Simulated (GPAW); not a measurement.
# How K2S absorbs and reflects light

Wanted: where K2S starts to absorb, how strongly, and its refractive index.

Method: DFT, revPBE, plane-wave PAW (GPAW data sets), scalar-relativistic, RPA, optical limit, in GPAW 26.7.0.

## 1. Starting point

The structure is orthorhombic, space group Cmcm (No. 63). Conventional cell: a = 5.094 Å, b = 8.772 Å, c = 6.529 Å, α = 90.00°, β = 90.00°, γ = 90.00°. K has 8 K at 3.26 to 3.42 Å and 6 S at 3.33 to 3.41 Å nearest. Nearest to K lie 5 S at 2.77 to 3.26 Å. S has 11 K at 2.77 to 3.41 Å nearest. Farther neighbours and most contacts between anions are not listed.

## 2. Ground state

The self-consistent density comes first; it also tells whether there is a gap, which decides the occupations and the need for a Drude term.

This step: DFT, revPBE, plane-wave PAW (GPAW data sets), scalar-relativistic, ground state (GPAW 26.7.0).

gs.py

```python
from ase import Atoms
from ase.dft.bandgap import bandgap
from gpaw import GPAW, PW, FermiDirac

atoms = Atoms(['K', 'K', 'K', 'K', 'S', 'S'],
              cell=[[2.54698000, -4.38580000, 0.00000000],
                    [2.54698000, 4.38580000, 0.00000000],
                    [0.00000000, 0.00000000, 6.52940000]],
              scaled_positions=[[0.00000000, 0.00000000, 0.50000000],
                                [0.00000000, 0.00000000, 0.00000000],
                                [0.65700000, 0.34300000, 0.75000000],
                                [0.34300000, 0.65700000, 0.25000000],
                                [0.34100000, 0.65900000, 0.75000000],
                                [0.65900000, 0.34100000, 0.25000000]],
              pbc=[True, True, True])
atoms.calc = GPAW(mode=PW(500), xc='revPBE', kpts={'size': (5, 5, 4), 'gamma': True},
                  occupations=FermiDirac(0.05), maxiter=150, txt='gs.txt')
print('energy (eV)', atoms.get_potential_energy())
print('Fermi level (eV)', atoms.calc.get_fermi_level())
print('valence electrons', atoms.calc.get_number_of_electrons())
print('gap (eV)', bandgap(atoms.calc, output=None)[0])
print('direct gap (eV)', bandgap(atoms.calc, direct=True, output=None)[0])
atoms.calc.write('gs.gpw')
```

Command:

```sh
$ OMP_NUM_THREADS=1 python gs.py
```

Numbers of over 12 decimals in the logs are rounded to 6 here.

The program printed:

```text
__  _  _
 | _ |_)|_||  |
 |__||  | ||/\| - 26.7.0

Versions:
  Python: 3.12.14
  ASE:    3.29.0
  Numpy:  2.5.5
  Scipy:  1.18.1
  Libxc:  7.0.0

Input parameters:
  mode=PW(ecut=500.0),
  kpts=MonkhorstPack(size=(5, 5, 4), gamma=True),
  maxiter=150,
  occupations=Occupations(name='fermi-dirac', width=0.05, fixmagmom=False),
  xc=XC(name='revPBE')

Diagonalizing LCAO Hamiltonian
Converting LCAO to pw mode

               S
             K
        K

               K
             S

        K

Atoms  # Å, Bohr magnetons
|   | symbol |        x |         y |        z |    initial magnetic moments |
| 0 |      K | 0.000000 |  0.000000 | 3.264700 | ( 0.0000,  0.0000,  0.0000) |
| 1 |      K | 0.000000 |  0.000000 | 0.000000 | ( 0.0000,  0.0000,  0.0000) |
| 2 |      K | 2.546980 | -1.377141 | 4.897050 | ( 0.0000,  0.0000,  0.0000) |
| 3 |      K | 2.546980 |  1.377141 | 1.632350 | ( 0.0000,  0.0000,  0.0000) |
| 4 |      S | 2.546980 |  1.394684 | 4.897050 | ( 0.0000,  0.0000,  0.0000) |
| 5 |      S | 2.546980 | -1.394684 | 1.632350 | ( 0.0000,  0.0000,  0.0000) |

Unit cell  # Å
| periodic |        x |         y |        z |  lengths |     angles |
|      yes | 2.546980 | -4.385800 | 0.000000 | 5.071720 |  90.000000 |
|      yes | 2.546980 |  4.385800 | 0.000000 | 5.071720 |  90.000000 |
|      yes | 0.000000 |  0.000000 | 6.529400 | 6.529400 | 119.709678 |

Number of symmetries: 4
Symmetry operations  # r_c * U_cc + t_c -> r_c
|   | kind |            matrix            |
| 0 |  E   |  1, 0, 0,  0, 1, 0,  0, 0, 1 |
| 1 |  C2  |  0, 1, 0,  1, 0, 0,  0, 0,-1 |
| 2 |  σ   |  0,-1, 0, -1, 0, 0,  0, 0, 1 |
| 3 |  i   | -1, 0, 0,  0,-1, 0,  0, 0,-1 |

BZ-sampling:
  Number of BZ points: 100
  Number of IBZ points: 33

  Monkhorst-Pack size: [5, 5, 4]
  Monkhorst-Pack shift: [0.0, 0.0, 0.125]

K-points  # in reciprocal-cell coordinates
|     |                                coordinates |     weight |
|   0 | (  0.00000000,   0.00000000,   0.00000000) | 0.01000000 |
|   1 | (  0.00000000,   0.00000000,   0.25000000) | 0.02000000 |
|   2 | (  0.00000000,   0.00000000,   0.50000000) | 0.01000000 |
|   3 | (  0.20000000,  -0.20000000,  -0.25000000) | 0.02000000 |
|   4 | (  0.20000000,  -0.20000000,   0.00000000) | 0.02000000 |
|   5 | (  0.20000000,  -0.20000000,   0.25000000) | 0.02000000 |
|   6 | (  0.20000000,  -0.20000000,   0.50000000) | 0.02000000 |
|   7 | (  0.20000000,   0.00000000,  -0.25000000) | 0.04000000 |
|   8 | (  0.20000000,   0.00000000,   0.00000000) | 0.04000000 |
|   9 | (  0.20000000,   0.00000000,   0.25000000) | 0.04000000 |
| ... |                                            |            |
|  32 | (  0.40000000,   0.40000000,   0.50000000) | 0.02000000 |

Plane wave coefficients: 3752
Cutoff: 500.0 eV

Spin-components: 1 (collinear spins)
Bands:           28
Projectors:      30
Spin-degeneracy: 2
Datatype:        complex128

Parallelization:
  kpt:    1
  domain: 1
  band:   1

Density:
  Valence electrons: 48.0
  Components: 1
  Grid points: [27 27 35]
  Charge: 0.0  # |e|

Potential:
  Grid points: [27 27 35]

species:
  K:
    name:    Potassium
    id:
    Z:       19.0
    valence: 9
    core:    10
    charge:  0.0  # [|e|]
    compensation charges:
      type: gauss
      rc: 0.35  # [Å]
      lmax: 2
    cutoffs:
      filter: 1.91  # [Å]
      core: 1.27  # [Å]
    projectors
    | kind |    occ | energy [eV] | rcut [Å] |
    |   3s |  2.000 |     -35.397 |    1.122 |
    |   4s |  1.000 |      -2.275 |    1.122 |
    |   3p |  6.000 |     -18.838 |    1.106 |
    |    p |        |       8.373 |    1.106 |
    |    d |        |       0.000 |    0.937 |

    Using partial waves for K as LCAO basis

  S:
    name:    Sulfur
    id:
    Z:       16.0
    valence: 6
    core:    10
    charge:  0.0  # [|e|]
    compensation charges:
      type: gauss
      rc: 0.24  # [Å]
      lmax: 2
    cutoffs:
      filter: 1.77  # [Å]
      core: 1.66  # [Å]
    projectors
    | kind |    occ | energy [eV] | rcut [Å] |
    |   3s |  2.000 |     -17.230 |    0.974 |
    |   3p |  4.000 |      -6.978 |    0.979 |
    |    s |        |       9.981 |    0.974 |
    |    p |        |      20.234 |    0.979 |
    |    d |        |       0.000 |    0.900 |

    Using partial waves for S as LCAO basis

Reference energy: -87262.598325  # eV

eigensolver:
  PPCG
  Converge bands: occupied
  niter=2

density mixing:
  MSR1-Mixer
  Pratt-step length: 0.05
  Maximum mixing coefficient: 0.75
  Old densities: 10
  SVD Regularization: 0.005
  Good broyden scale: 1.0
  Trust region scale: 1.0
  Backstep threshold: 4.0
  History deletion threshold: 6.0
  Fourier metric: weight=20.0, sigma=0.015

occupation numbers:
  Fermi-Dirac:
    width: 0.0500  # eV

poisson solver:
  ecut: 4000.0  # eV

xc functional:
  name: revPBE with 2 nearest neighbor stencil

convergence criteria:
- Maximum [total energy] change in last 3 cyles: 0.0005 eV / valence electron
- Maximum integral of absolute [dens]ity change: 0.0001 electrons / valence electron
- Maximum integral of absolute [eigenst]ate change: 4e-08 eV^2 / valence electron
maximum number of iterations: 150

SCF iterations
|iter     |      energy | eigst |  dens |
|iter:   1||  -19.582170 | -0.03 |       |
|iter:   2||  -19.038060 | -1.91 | -1.10 |
|iter:   3||  -17.004495 | -0.76 | -1.14 |
|iter:   4||  -16.977076 | -2.19 | -1.54 |
|iter:   5||  -16.984146 | -3.23 | -1.87 |
|iter:   6||  -16.985458c| -4.38 | -2.40 |
|iter:   7||  -16.985548c| -5.56 | -3.21 |
|iter:   8||  -16.985555c| -6.71 | -3.75 |
|iter:   9||  -16.985556c| -7.86c| -4.55c|

Converged in 9 steps
SCF loop duration: 106.649 s (11.850 s/step)
Energy contributions relative to reference atoms: (reference = -87262.598325)

Energy contributions:
  Kinetic:          21.832487
  Coulomb:         -10.610670
  Zero:             -2.677955
  External:          0.000000
  Xc:              -25.529417
  Entropy:          -0.000000
  Spinorbit:         0.000000
  ----------------------------
  Free energy:     -16.985556
  Extrapolated:    -16.985556

dipole moment: (-37.181216, -0.000000, -23.829300)  # |e|*Ang

Fermi level: 5.306
Eigenvalues  # (at kpt = [0.000, 0.000, 0.000])
| band index |      eig [eV] | occ [0-2] |
|          0 |       -26.275 |     2.000 |
|        ... |               |           |
|         16 |        -6.223 |     2.000 |
|         17 |        -5.917 |     2.000 |
|         18 |         2.875 |     2.000 |
|         19 |         2.907 |     2.000 |
|         20 |         3.069 |     2.000 |
|         21 |         3.486 |     2.000 |
|         22 |         3.620 |     2.000 |
|         23 |         4.204 |     2.000 |
|         24 |         7.201 |     0.000 |
|         25 |         8.507 |     0.000 |
|         26 |         8.552 |     0.000 |
|         27 |        10.096 |     0.000 |

Gap: 2.997 eV
Transition (v -> c):
  (s=0, k=0, n=23, [0.00, 0.00, 0.00]) -> (s=0, k=0, n=24, [0.00, 0.00, 0.00])
No difference between direct/indirect transitions

--- standard output ---
energy (eV) -16.985556
Fermi level (eV) 5.306036
valence electrons 48.0
gap (eV) 2.996519
direct gap (eV) 2.996519
```

The job ended after 1.9 min (1 thread of Arm Neoverse N1, shared host; peak memory 0.24 GiB).

This step gave:

- energy: -16.99 eV
- Fermi energy: 5.306 eV
- gap on the k-mesh: 2.997 eV
- direct gap on the mesh: 2.997 eV
- electrons: 48

There is a gap, 3.00 eV on this mesh (points off the mesh can give less), so no carriers' term is needed.

## 3. Bands for the response

The response needs many more empty bands than the density does.

This step: DFT, revPBE, plane-wave PAW (GPAW data sets), scalar-relativistic, bands at fixed density (GPAW 26.7.0).

nscf.py

```python
from ase.dft.bandgap import bandgap
from gpaw import GPAW, FermiDirac

calc = GPAW('gs.gpw').fixed_density(kpts={'size': (6, 6, 4), 'gamma': True}, nbands=77, convergence={'bands': 71},
                                    occupations=FermiDirac(0.001), txt='nscf.txt')
print('gap (eV)', bandgap(calc, output=None)[0])
print('direct gap (eV)', bandgap(calc, direct=True, output=None)[0])
print('top band over the Fermi level (eV)', min(calc.get_eigenvalues(kpt=k)[70] for k in range(len(calc.get_ibz_k_points()))) - calc.get_fermi_level())
calc.write('full.gpw', mode='all')
```

Command:

```sh
$ OMP_NUM_THREADS=1 python nscf.py
```

The program printed:

```text
Diagonalizing LCAO Hamiltonian
Converting LCAO to pw mode
convergence criteria:
- Maximum integral of absolute [eigenst]ate change: 4e-08 eV^2 / valence electron
maximum number of iterations: 150

SCF iterations
|iter     |      energy | eigst |  dens |
|iter:   1||             | +3.47 |       |
|iter:   2||             | +2.29 |       |
|iter:   3||             | +1.38 |       |
|iter:   4||             | +0.47 |       |
|iter:   5||             | -0.12 |       |
|iter:   6||             | -0.60 |       |
|iter:   7||             | -1.06 |       |
|iter:   8||             | -1.47 |       |
|iter:   9||             | -1.91 |       |
|iter:  10||             | -2.37 |       |
|iter:  11||             | -2.87 |       |
|iter:  12||             | -3.36 |       |
|iter:  13||             | -3.87 |       |
|iter:  14||             | -4.39 |       |
|iter:  15||             | -4.90 |       |
|iter:  16||             | -5.40 |       |
|iter:  17||             | -5.87 |       |
|iter:  18||             | -6.31 |       |
|iter:  19||             | -6.76 |       |
|iter:  20||             | -7.10 |       |
|iter:  21||             | -7.42c|       |
SCF steps: 21
  __  _  _
 | _ |_)|_||  |
 |__||  | ||/\| - 26.7.0

Versions:
  Python: 3.12.14
  ASE:    3.29.0
  Numpy:  2.5.5
  Scipy:  1.18.1
  Libxc:  7.0.0

Input parameters:
  mode=PW(ecut=500.0),
  convergence={'bands': 71},
  gpts=array([27, 27, 35]),
  kpts=MonkhorstPack(size=(6, 6, 4), gamma=True),
  maxiter=150,
  nbands=77,
  occupations=Occupations(name='fermi-dirac', width=0.001, fixmagmom=False),
  parallel={},
  xc=XC(name='revPBE')

--- standard output ---
gap (eV) 2.996519
direct gap (eV) 2.996519
top band over the Fermi level (eV) 17.919995
```

It took 16 min on 1 thread; peak memory 0.45 GiB.

## 4. Dielectric function, RPA

Local fields let the induced charge screen the field inside the cell, which as a rule lowers ε, most along directions where the density is uneven.

This step: DFT, revPBE, plane-wave PAW (GPAW data sets), scalar-relativistic, RPA, optical limit (GPAW 26.7.0).

df.py

```python
from gpaw.response.df import DielectricFunction

df = DielectricFunction('full.gpw', frequencies={'type': 'nonlinear', 'domega0': 0.03, 'omega2': 8},
                        ecut=30,
                        eta=0.2,
                        nbands=71,
                        txt='df.txt')
for direction in ['x', 'y', 'z']:
    df.get_dielectric_function(xc='RPA', direction=direction, filename=f'df_{direction}.csv')
```

Command:

```sh
$ OMP_NUM_THREADS=1 python df.py
```

The program printed:

```text
Using integrator: PointIntegrator
NonLinearFrequencyDescriptor(from 0.000 to 51.418 eV, 469 points)
Nonperiodic BCs:  [False False False]
Using integrator: PointIntegrator
NonLinearFrequencyDescriptor(from 0.000 to 51.418 eV, 469 points)
Nonperiodic BCs:  [False False False]

Calculating chi0 body with:
    Ground state adapter containing:
    Number of spins: 1
    Number of kpoints: 144
    Number of irreducible kpoints: 47
    Number of completely occupied states: 24
    Number of partially occupied states: 24

    Linear response parametrization:
    q_c: [0.0, 0.0, 0.0]
    Number of frequency points: 469
    Planewave cutoff: 30.0
    Number of bands: 71
    Number of planewaves: 53
    Broadening (eta): 0.2

Integrating chi0 body.

Symmetries of q_c:
    Direct symmetries (Uq -> q): 4
    Indirect symmetries (TUq -> q): 0
In total 4 allowed symmetries.

47 groups of equivalent kpoints. 67.361111% reduction.

Integral kind: spectral function

Calculating chi0 optical extensions with:
    Ground state adapter containing:
    Number of spins: 1
    Number of kpoints: 144
    Number of irreducible kpoints: 47
    Number of completely occupied states: 24
    Number of partially occupied states: 24

    Linear response parametrization:
    Number of frequency points: 469
    Planewave cutoff: 30.0
    Number of bands: 71
    Number of planewaves: 53
    Broadening (eta): 0.2
Integrating chi0 head and wings.

Symmetries of q_c:
    Direct symmetries (Uq -> q): 4
    Indirect symmetries (TUq -> q): 0
In total 4 allowed symmetries.

47 groups of equivalent kpoints. 67.361111% reduction.

Integral kind: spectral function wings
```

It took 2.2 min on 1 thread; peak memory 0.3 GiB.

Read-outs, printed or worked out from the files:

| Item | Value |
| --- | --- |
| electronic dielectric constant ε∞, mean over x, y and z (by symmetry where fewer were run) | 3.376 |

Some rows of df_x.csv (energy; Re and Im without local fields; Re and Im with them):

```text
0.000000, 4.063763, 0.000000, 3.378634, 0.000000
0.460735, 4.078990, 0.013386, 3.389314, 0.009384
0.943989, 4.129158, 0.028722, 3.424464, 0.020104
1.451455, 4.225087, 0.048173, 3.491531, 0.033629
1.984998, 4.387129, 0.076055, 3.604449, 0.052897
2.546682, 4.657329, 0.123165, 3.792017, 0.085398
3.138794, 5.141739, 0.230146, 4.127968, 0.160911
3.763875, 6.007794, 0.711773, 4.686374, 0.528457
4.424758, 7.024026, 2.743060, 5.216339, 1.801698
5.124608, 5.340864, 4.393382, 4.321837, 2.615678
5.866977, 3.091834, 5.922936, 3.342534, 4.009715
6.655862, 0.957148, 5.045444, 1.974294, 3.899343
7.495775, 0.416523, 3.744348, 0.979267, 2.907832
8.391833, -0.430554, 2.864734, 0.752477, 2.713494
9.349861, 0.071032, 1.438870, 0.318510, 1.662007
10.376517, 0.698402, 1.111027, 0.616010, 1.087102
11.479449, 0.738714, 1.055827, 0.705940, 0.934337
12.667487, 0.587393, 1.169608, 0.946366, 1.093152
13.950874, 0.953703, 0.848434, 1.066818, 0.592230
15.341572, 1.066966, 0.502315, 1.168842, 0.825728
16.853625, 1.776267, 0.654814, 1.215117, 1.102183
```

Sum at mesh points, not converged in k; values under the direct gap are tails of Lorentzian lines. Table of Im ε by photon energy; read off at these points:

```tsv
photon energy (eV)	E ∥ x	E ∥ y	E ∥ z
0.00	0	0	0
0.50	0.0102	0.0107	0.0102
1.00	0.0215	0.0225	0.0216
1.50	0.0351	0.0369	0.0358
2.00	0.0536	0.0566	0.0563
2.50	0.0819	0.0876	0.0963
3.00	0.135	0.150	0.251
3.50	0.308	0.406	0.373
4.00	0.761	0.936	0.653
4.50	2.04	1.96	1.60
5.00	2.70	2.80	2.43
5.50	3.43	3.67	4.41
5.56	3.66	3.81	4.52
5.77	4.05	3.97	4.16
6.00	3.94	3.91	4.35
6.23	4.00	4.02	4.31
6.50	3.99	3.85	3.54
7.00	3.75	3.77	3.08
7.50	2.90	3.11	2.32
8.00	2.74	2.92	2.19
8.50	2.70	2.83	2.35
9.00	2.08	2.03	2.19
9.50	1.66	1.55	1.87
10.00	1.26	1.24	1.38
10.50	1.11	1.31	1.25
11.00	1.11	1.32	0.796
11.50	0.928	1.25	0.692
12.00	0.837	1.09	0.598
12.50	0.961	1.24	0.698
13.00	0.870	0.968	0.592
13.50	0.695	0.723	0.668
14.00	0.606	0.654	0.706
14.50	0.700	0.662	0.595
15.00	0.868	0.864	0.669
15.50	0.831	0.863	0.742
16.00	0.795	0.797	0.823
16.50	0.970	0.915	0.793
17.00	1.11	1.18	0.848
17.50	1.05	1.14	1.27
```

The reflectivity at normal incidence has structure finer than the step of the table below, so its rows give means over 0.5 eV, whole bins alone (the curve runs from 0 to 17.8 eV). Peaks (eV: height): E ∥ x 7.04: 20.9, 8.83: 19.6, 12.83: 6.08; E ∥ y 6.99: 20.6, 8.64: 20.5, 12.75: 8.85; E ∥ z 6.28: 22.3, 8.89: 16.2.

Sum at mesh points, not converged in k. The reflectivity at normal incidence by photon energy; means over each step:

```tsv
photon energy (eV)	E ∥ x (%)	E ∥ y (%)	E ∥ z (%)
0.5	8.78	9.06	8.46
1.0	8.93	9.23	8.62
1.5	9.21	9.51	8.90
2.0	9.64	9.96	9.34
2.5	10.3	10.6	10.0
3.0	11.3	11.7	10.9
3.5	12.9	13.2	12.2
4.0	15.1	15.5	13.9
4.5	17.0	16.9	16.1
5.0	17.0	17.9	18.2
5.5	19.1	19.5	21.4
6.0	20.0	19.9	21.4
6.5	20.3	19.8	20.3
7.0	20.6	20.1	18.2
7.5	17.9	18.1	14.2
8.0	16.9	17.9	12.6
8.5	18.3	19.9	13.9
9.0	18.5	18.5	15.8
9.5	14.4	13.5	15.5
10.0	12.5	9.90	12.3
10.5	7.59	7.69	12.1
11.0	7.50	8.21	8.75
11.5	5.58	7.90	3.92
12.0	4.11	6.64	2.49
12.5	4.51	7.21	2.46
13.0	5.00	7.31	2.01
13.5	3.05	4.36	2.34
14.0	1.99	2.53	2.44
14.5	2.47	2.40	1.94
15.0	3.31	3.37	2.29
15.5	3.25	3.62	2.84
16.0	3.17	3.20	3.22
16.5	4.12	3.76	3.03
17.0	5.09	5.48	3.64
17.5	4.97	5.86	5.80
```

Sum at mesh points, not converged in k; values under the direct gap are tails of Lorentzian lines. Table of Im ε, E ∥ x by photon energy; read off at these points:

```tsv
photon energy (eV)	without local fields	with local fields
0.00	0	0
0.50	0.0146	0.0102
1.00	0.0307	0.0215
1.50	0.0503	0.0351
2.00	0.0770	0.0536
2.50	0.118	0.0819
3.00	0.194	0.135
3.50	0.423	0.308
4.00	1.08	0.761
4.50	3.16	2.04
5.00	4.49	2.70
5.50	5.75	3.43
5.66	6.18	3.95
5.77	6.08	4.05
6.00	5.78	3.94
6.50	5.38	3.99
7.00	4.39	3.75
7.50	3.74	2.90
8.00	3.38	2.74
8.50	2.65	2.70
9.00	1.70	2.08
9.50	1.45	1.66
10.00	1.06	1.26
10.50	1.17	1.11
11.00	1.19	1.11
11.50	1.05	0.928
12.00	1.08	0.837
12.50	1.29	0.961
13.00	0.878	0.870
13.50	0.777	0.695
14.00	0.862	0.606
14.50	0.759	0.700
15.00	0.576	0.868
15.50	0.489	0.831
16.00	0.454	0.795
16.50	0.515	0.970
17.00	0.729	1.11
17.50	1.02	1.05
```

The loss function −Im 1/ε at q → 0 has structure finer than the step of the table below, so its rows give means over 0.5 eV, whole bins alone (the curve runs from 0 to 17.8 eV). Peaks (eV: height): E ∥ x 10.10: 0.802, 13.00: 0.675; E ∥ y 10.03: 0.705, 13.34: 0.776; E ∥ z 11.03: 1.06.

Sum at mesh points, not converged in k; values under the direct gap are tails of Lorentzian lines. Table of loss function −Im 1/ε at q → 0 by energy loss; means over each step:

```tsv
energy loss (eV)	E ∥ x	E ∥ y	E ∥ z
0.5	8.9e-4	8.9e-4	9.3e-4
1.0	0.00183	0.00184	0.00193
1.5	0.00288	0.00289	0.00307
2.0	0.00413	0.00417	0.00454
2.5	0.00579	0.00590	0.00725
3.0	0.00845	0.00897	0.0145
3.5	0.0162	0.0184	0.0211
4.0	0.0319	0.0355	0.0319
4.5	0.0669	0.0652	0.0583
5.0	0.0972	0.0922	0.0774
5.5	0.110	0.117	0.122
6.0	0.155	0.156	0.170
6.5	0.191	0.192	0.244
7.0	0.240	0.235	0.308
7.5	0.306	0.283	0.364
8.0	0.328	0.307	0.360
8.5	0.358	0.352	0.350
9.0	0.481	0.492	0.425
9.5	0.580	0.601	0.531
10.0	0.734	0.658	0.655
10.5	0.674	0.547	0.751
11.0	0.681	0.562	0.978
11.5	0.675	0.598	0.732
12.0	0.585	0.612	0.556
12.5	0.500	0.572	0.480
13.0	0.640	0.751	0.406
13.5	0.573	0.721	0.395
14.0	0.404	0.513	0.402
14.5	0.356	0.419	0.349
15.0	0.388	0.410	0.310
15.5	0.399	0.451	0.312
16.0	0.372	0.426	0.353
16.5	0.367	0.376	0.337
17.0	0.430	0.427	0.297
17.5	0.464	0.498	0.356
```

At chosen wavelengths:

```tsv
wavelength (nm)	n x	k x	R (%) x	1/α x	n y	k y	R (%) y	1/α y
1550	1.85	0.005	8.9	27 µm	1.87	0.005	9.1	26 µm
1064	1.86	0.007	9.0	12 µm	1.88	0.007	9.3	12 µm
532	1.93	0.018	10.0	2.3 µm	1.95	0.019	10.4	2.2 µm
405	2.02	0.036	11.4	893 nm	2.05	0.040	11.8	806 nm
365	2.09	0.059	12.5	495 nm	2.12	0.074	13.0	393 nm
308	2.27	0.180	15.3	137 nm	2.30	0.220	16.0	111 nm
193	1.88	1.077	20.4	14 nm	1.86	1.050	19.8	15 nm
```

Below the direct gap, k and the depth come from the tails of the Lorentzian lines, not from transitions.

Rows near the edge hang on the gap, which this functional as a rule makes too small, and phonon-assisted absorption is left out.

## 5. Outcome

- electronic dielectric constant ε∞, mean over x, y and z (by symmetry where fewer were run) (RPA): 3.38

In words: At this level (revPBE, RPA) K2S has a mean ε∞ = 3.38 and n = 1.85 at 1550 nm (E ∥ x). On the mesh the gap is 3.00 eV and the least direct gap 3.00 eV. Local fields change the static value along x from 4.06 to 3.38 (-17 %). The static values by axis are 3.38 (x), 3.45 (y), 3.30 (z). Excitons and phonon-assisted transitions are missing; revPBE gaps are as a rule too small, which pulls the onset down and ε∞ up. The curves end at 18 eV, about where the summed bands run out. The sum runs over mesh points 0.24 Å⁻¹ apart with no interpolation, so peaks are partly noise of the mesh and static values carry its error.

[Machine, clock and banner lines and Python warnings are left out of the logs.]

[Logs are printed without paths, hosts, clocks, repeated set-up lines and the standing remarks that a program may print on its own settings, such as how far it seeks lower states.]

[Hosts, paths, dates, database ids (printed as entryN), source tags and the programs' standing remarks are cut or masked in the printed files.]
